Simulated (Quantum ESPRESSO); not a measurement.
# C (Diamond): potentials for phonons

Wanted: the same phonon run on C (Diamond) at several levels.

Program: Quantum ESPRESSO 7.5. Level of theory: DFT LDA, scalar-relativistic, plane waves, PseudoDojo norm-conserving pseudopotentials. Results are calculated unless marked as measured.

**What experiment says.**

“Fermi level pinning by defects can explain the large reported carbon 1s binding energy variations in diamond” (2019, arxiv:1902.02958) quotes from earlier work for C, diamond (bulk crystal): lattice constant a (cubic lattice constant, experimental literature value) 3.5669 Å [literature value used as input for the calculation cells; temperature not stated].

“Damage-free highly efficient plasma-assisted polishing of a 20-mm square large mosaic single crystal diamond substrate” (2020, pmc:7655941) reports for C, diamond, by confocal micro-Raman, 532 nm excitation (mosaic (100) single crystal grown by microwave plasma CVD with nitrogen addition, plasma-assisted polished area): Raman mode (first-order diamond Raman line (zone-centre optical phonon), average …) 1332.9 cm⁻¹ [average over several points on polished mosaic CVD crystal; slightly shifted and …].

### 1. The starting structure

Symmetry: Fd-3m, No. 227, cubic system. The conventional cell has a = 3.567 Å, b = 3.567 Å, c = 3.567 Å, α = 90.00°, β = 90.00°, γ = 90.00°. Nearest to C lie 4 C at 1.54 Å.

### 2. A probe with smearing

Before anything dear is run, a loose run with smearing shows whether this is a metal and how far the cell is from rest.

probe.in

```
&control
   calculation = 'scf'
   prefix = 'x'
   outdir = './tmp'
   pseudo_dir = './pseudo'
   tprnfor = .true.
   tstress = .true.
   verbosity = 'high'
/
&system
   ibrav = 0
   nat = 2
   ntyp = 1
   ecutwfc = 82.0
   occupations = 'smearing'
   smearing = 'gaussian'
   degauss = 0.01
/
&electrons
   conv_thr = 1.0d-07
   mixing_beta = 0.7
   electron_maxstep = 100
/
ATOMIC_SPECIES
 C      12.0110  C.upf
CELL_PARAMETERS angstrom
     0.000000000    1.783370000    1.783370000
     1.783370000    0.000000000    1.783370000
     1.783370000    1.783370000    0.000000000
ATOMIC_POSITIONS crystal
 C      0.000000000   0.000000000   0.000000000
 C      0.250000000   0.250000000   0.250000000
K_POINTS automatic
 8 8 8 0 0 0
```

The run is started by

```console
$ OMP_NUM_THREADS=1 mpirun -n 4 pw.x -nk 4 -in probe.in > probe.out
```

Log:

```text
[banners, grids, parts of the stress and lines that vanish by symmetry left out]
Program PWSCF v.7.5
     Message from routine setup:
     using ibrav=0 with symmetry is DISCOURAGED, use correct ibrav instead
[...]
kinetic-energy cutoff     =      82.0000  Ry
     charge density cutoff     =     328.0000  Ry
     scf convergence threshold =      1.0E-07
[...]
Exchange-correlation= SLA  PW   NOGX NOGC
                           (   1   4   0   0   0   0   0)
[...]
48 Sym. Ops., with inversion, found (24 have fractional translation)
[...]
(     0          1          0      )
                  (     0          0          1      )
[...]
( -0.0000000  1.0000000  0.0000000 )
                  ( -0.0000000  0.0000000  1.0000000 )
[...]
(     1          0         -1      )
[...]
(    -1          1          0      )       ( -0.2500000 )
                  (     0          1         -1      )       ( -0.2500000 )
[...]
( -1.0000000  0.0000000 -0.0000000 )       ( -0.3535534 )
                  ( -0.0000000  1.0000000 -0.0000000 )       ( -0.3535534 )
[...]
number of k points=    29  Gaussian smearing, width (Ry)=  0.0100
[...]
End of self-consistent calculation
[...]
the Fermi energy is    15.8432 ev
!    total energy              =     -24.12848676 Ry
[...]
convergence has been achieved in   5 iterations
[...]
atom    1 type  1   force =     0.00000000    0.00000000   -0.00000000
     atom    2 type  1   force =    -0.00000000   -0.00000000    0.00000000
[...]
Total force =     0.000000     Total SCF correction =     0.000000
[...]
total   stress  (Ry/bohr**3)                   (kbar)     P=     -111.84
[...]
XML data file, charge density, pseudopotentials, collected wavefunctions

   JOB DONE.
```

Elapsed: 1.4 s, on 4 MPI ranks of Intel Xeon 6975P-C (Granite Rapids), shared host.

This step gave:

- volume per atom: 5.672 Å³
- pressure: -11.18 GPa
- gap on the k-mesh: 4.141 eV

A gap of 4.1 eV opens on this mesh, so the crystal is taken as an insulator; the start stands at -11 GPa.

### 3. Relaxation

The relaxation runs at a cutoff a fifth above that of the response, since stress converges more slowly with the basis than frequencies do. Forces and stress are brought to rest with tight thresholds.

relax.in

```
&control
   calculation = 'vc-relax'
   prefix = 'x'
   outdir = './tmp'
   pseudo_dir = './pseudo'
   tprnfor = .true.
   tstress = .true.
   forc_conv_thr = 2.0d-05
   etot_conv_thr = 1.0d-07
   nstep = 40
/
&system
   ibrav = 0
   nat = 2
   ntyp = 1
   ecutwfc = 98
   occupations = 'fixed'
   nbnd = 6
/
&electrons
   conv_thr = 1.0d-11
   mixing_beta = 0.7
   electron_maxstep = 100
/
&ions
/
&cell
   press_conv_thr = 0.2
/
ATOMIC_SPECIES
 C      12.0110  C.upf
CELL_PARAMETERS angstrom
     0.000000000    1.783370000    1.783370000
     1.783370000    0.000000000    1.783370000
     1.783370000    1.783370000    0.000000000
ATOMIC_POSITIONS crystal
 C      0.000000000   0.000000000   0.000000000
 C      0.250000000   0.250000000   0.250000000
K_POINTS automatic
 10 10 10 0 0 0
```

The run is started by

```console
$ OMP_NUM_THREADS=1 mpirun -n 4 pw.x -nk 4 -in relax.in > relax.out
```

Log:

```text
[banners, grids, parts of the stress and lines that vanish by symmetry left out]
[banner, memory and clock lines left out]
Program PWSCF v.7.5

[...]
kinetic-energy cutoff     =      98.0000  Ry
     charge density cutoff     =     392.0000  Ry
     scf convergence threshold =      1.0E-11
[...]
energy convergence thresh.=      1.0E-07
     force convergence thresh. =      2.0E-05
     press convergence thresh. =      2.0E-01
     Exchange-correlation= SLA  PW   NOGX NOGC
                           (   1   4   0   0   0   0   0)
[...]
48 Sym. Ops., with inversion, found (24 have fractional translation)
[...]
number of k points=    47
[...]
End of self-consistent calculation
[...]
highest occupied, lowest unoccupied level (ev):    13.1281   17.3062
!    total energy              =     -24.12861395 Ry
[...]
convergence has been achieved in   9 iterations
[...]
atom    1 type  1   force =    -0.00000000    0.00000000   -0.00000000
     atom    2 type  1   force =     0.00000000   -0.00000000   -0.00000000
     Total force =     0.000000     Total SCF correction =     0.000000
[...]
total   stress  (Ry/bohr**3)                   (kbar)     P=     -109.82
[...]
number of bfgs steps    =   0
[...]
CELL_PARAMETERS (angstrom)
[...]
ATOMIC_POSITIONS (crystal)
C                0.0000000000       -0.0000000000        0.0000000000
C                0.2500000000        0.2500000000        0.2500000000
[...]
New effective cutoffs (rho, wfc):  406.97  101.75
[...]
End of self-consistent calculation
[...]
highest occupied, lowest unoccupied level (ev):    14.1714   18.4894
!    total energy              =     -24.12810902 Ry
[...]
convergence has been achieved in   5 iterations
[...]
atom    1 type  1   force =     0.00000000    0.00000000   -0.00000000
     atom    2 type  1   force =    -0.00000000   -0.00000000    0.00000000
     Total force =     0.000000     Total SCF correction =     0.000000
[...]
total   stress  (Ry/bohr**3)                   (kbar)     P=      156.76
[...]
number of bfgs steps    =   1
[...]
CELL_PARAMETERS (angstrom)
[...]
ATOMIC_POSITIONS (crystal)
C                0.0000000000       -0.0000000000        0.0000000000
C                0.2500000000        0.2500000000        0.2500000000
[...]
New effective cutoffs (rho, wfc):  398.31   99.59
[...]
End of self-consistent calculation
[...]
highest occupied, lowest unoccupied level (ev):    13.5705   17.8082
!    total energy              =     -24.12932457 Ry
[...]
convergence has been achieved in   5 iterations
[...]
atom    1 type  1   force =     0.00000000    0.00000000    0.00000000
     atom    2 type  1   force =    -0.00000000    0.00000000    0.00000000
     Total force =     0.000000     Total SCF correction =     0.000000
[...]
total   stress  (Ry/bohr**3)                   (kbar)     P=       -1.99
[...]
number of bfgs steps    =   1
[...]
CELL_PARAMETERS (angstrom)
[...]
ATOMIC_POSITIONS (crystal)
[...]
New effective cutoffs (rho, wfc):  398.43   99.62
[...]
End of self-consistent calculation
[...]
highest occupied, lowest unoccupied level (ev):    13.5786   17.8175
!    total energy              =     -24.12932478 Ry
[...]
convergence has been achieved in   5 iterations
[...]
atom    1 type  1   force =     0.00000000   -0.00000000   -0.00000000
     atom    2 type  1   force =    -0.00000000    0.00000000    0.00000000
     Total force =     0.000000     Total SCF correction =     0.000000
[...]
total   stress  (Ry/bohr**3)                   (kbar)     P=        0.07
[...]
number of bfgs steps    =   2
[...]
small trust_radius: resetting bfgs history
[...]
CELL_PARAMETERS (angstrom)
[...]
ATOMIC_POSITIONS (crystal)
[...]
New effective cutoffs (rho, wfc):  398.42   99.61
[...]
End of self-consistent calculation
[...]
highest occupied, lowest unoccupied level (ev):    13.5780   17.8167
!    total energy              =     -24.12932478 Ry
[...]
convergence has been achieved in   3 iterations
[...]
atom    1 type  1   force =     0.00000000    0.00000000    0.00000000
     atom    2 type  1   force =     0.00000000    0.00000000    0.00000000
     Total force =     0.000000     Total SCF correction =     0.000000
[...]
total   stress  (Ry/bohr**3)                   (kbar)     P=       -0.10
[...]
bfgs converged in   5 scf cycles and   3 bfgs steps
[...]
End of BFGS Geometry Optimization
     Final enthalpy           =     -24.1293247808 Ry
     File ./tmp/x.bfgs deleted, as requested
[...]
CELL_PARAMETERS (angstrom)
[...]
ATOMIC_POSITIONS (crystal)
C               -0.0000000000        0.0000000000       -0.0000000000
C                0.2500000000        0.2500000000        0.2500000000
[...]
Final scf calculation at the relaxed structure.
[...]
kinetic-energy cutoff     =      98.0000  Ry
     charge density cutoff     =     392.0000  Ry
     scf convergence threshold =      1.0E-13
[...]
press convergence thresh. =      2.0E-01
     Exchange-correlation= SLA  PW   NOGX NOGC
                           (   1   4   0   0   0   0   0)
[...]
48 Sym. Ops., with inversion, found (24 have fractional translation)
[...]
number of k points=    47
[...]
c_bands:  1 eigenvalues not converged
     c_bands:  1 eigenvalues not converged
     c_bands:  1 eigenvalues not converged
[...]
End of self-consistent calculation
[...]
highest occupied, lowest unoccupied level (ev):    13.5780   17.8167
!    total energy              =     -24.12932441 Ry
[...]
convergence has been achieved in   9 iterations
[...]
atom    1 type  1   force =    -0.00000000    0.00000000    0.00000000
     atom    2 type  1   force =    -0.00000000    0.00000000    0.00000000
     Total force =     0.000000     Total SCF correction =     0.000000
[...]
total   stress  (Ry/bohr**3)                   (kbar)     P=       -0.07
[...]
XML data file, charge density, pseudopotentials, collected wavefunctions
```

It took 4.5 s on 4 MPI ranks; 17 s of CPU time.

Step by step:

```
step  energy less that of the first step (eV)  largest force (eV/Å)  pressure (GPa)  volume (Å³)
   1                                   0.0000                0.0000          -10.98        11.34
   2                                   0.0069                0.0000           15.68        10.72
   3                                  -0.0097                0.0000           -0.20        11.07
   4                                  -0.0097                0.0000            0.01        11.07
   5                                  -0.0097                0.0000           -0.01        11.07
   6                                  -0.0097                0.0000           -0.01        11.07
```

```
conventional cell, symmetrised  before  after  change
                         a (Å)   3.567  3.538  -0.8 %
                         b (Å)   3.567  3.538  -0.8 %
                         c (Å)   3.567  3.538  -0.8 %
              volume (Å³/atom)    5.67   5.53  -2.4 %
```

Final coordinates:

```xyz
2
Lattice="0.0000 1.7688 1.7688 1.7688 0.0000 1.7688 1.7688 1.7688 0.0000" Properties=species:S:1:pos:R:3 pbc="T T T"
C     0.0000    0.0000    0.0000
C     0.8844    0.8844    0.8844
```

The last row of the table of steps is pw.x's closing run on a basis chosen anew for the final cell, so its energy can jump.

Read from the output:

| Property | Result |
| --- | --- |
| volume per atom | 5.534 Å³ |
| pressure | -0.007000 GPa |
| gap on the k-mesh | 4.239 eV |

The volume changes by -2.4 % from the cell with which this run began.

### 4. Self-consistent run for the response

Perturbation theory inherits every error of the wavefunctions, so the threshold is set near the limit of the arithmetic. With a gap, occupations are fixed, which also allows the response to an electric field.

scf.in

```
&control
   calculation = 'scf'
   prefix = 'x'
   outdir = './tmp'
   pseudo_dir = './pseudo'
   tprnfor = .true.
   tstress = .true.
/
&system
   ibrav = 0
   nat = 2
   ntyp = 1
   ecutwfc = 82.0
   occupations = 'fixed'
   nbnd = 6
/
&electrons
   conv_thr = 1.0d-12
   mixing_beta = 0.7
   electron_maxstep = 100
/
ATOMIC_SPECIES
 C      12.0110  C.upf
CELL_PARAMETERS angstrom
     0.000000000    1.768755642    1.768755642
     1.768755642    0.000000000    1.768755642
     1.768755642    1.768755642    0.000000000
ATOMIC_POSITIONS crystal
 C      0.000000000   0.000000000   0.000000000
 C      0.250000000   0.250000000   0.250000000
K_POINTS automatic
 10 10 10 0 0 0
```

The run is started by

```console
$ OMP_NUM_THREADS=1 mpirun -n 4 pw.x -nk 4 -in scf.in > scf.out
```

Log:

```text
[banners, grids, parts of the stress and lines that vanish by symmetry left out]
[banner, memory and clock lines left out]
Program PWSCF v.7.5

[...]
kinetic-energy cutoff     =      82.0000  Ry
     charge density cutoff     =     328.0000  Ry
     scf convergence threshold =      1.0E-12
[...]
Exchange-correlation= SLA  PW   NOGX NOGC
                           (   1   4   0   0   0   0   0)
[...]
48 Sym. Ops., with inversion, found (24 have fractional translation)
[...]
number of k points=    47
[...]
End of self-consistent calculation
[...]
highest occupied, lowest unoccupied level (ev):    13.5780   17.8168
!    total energy              =     -24.12925080 Ry
[...]
convergence has been achieved in  11 iterations
[...]
atom    1 type  1   force =     0.00000000   -0.00000000   -0.00000000
     atom    2 type  1   force =    -0.00000000    0.00000000    0.00000000
     Total force =     0.000000     Total SCF correction =     0.000000
[...]
total   stress  (Ry/bohr**3)                   (kbar)     P=       -2.41
[...]
XML data file, charge density, pseudopotentials, collected wavefunctions
```

Run time: 1.9 s. Hardware: 4 MPI ranks.

Read from the output:

* pressure: -0.2410 GPa

The cell stands at -0.24 GPa, close enough for stiff modes, while soft ones can move.

(Continued in part 2 of 3.)

[Host names and launcher messages were left out of these logs when they were recorded.]

[Logs are printed without paths, hosts, clocks, repeated set-up lines and the standing remarks that a program may print on its own settings, such as how far it seeks lower states.]

[Hosts, paths, dates, database ids (printed as entryN), source tags and the programs' standing remarks are cut or masked in the printed files.]
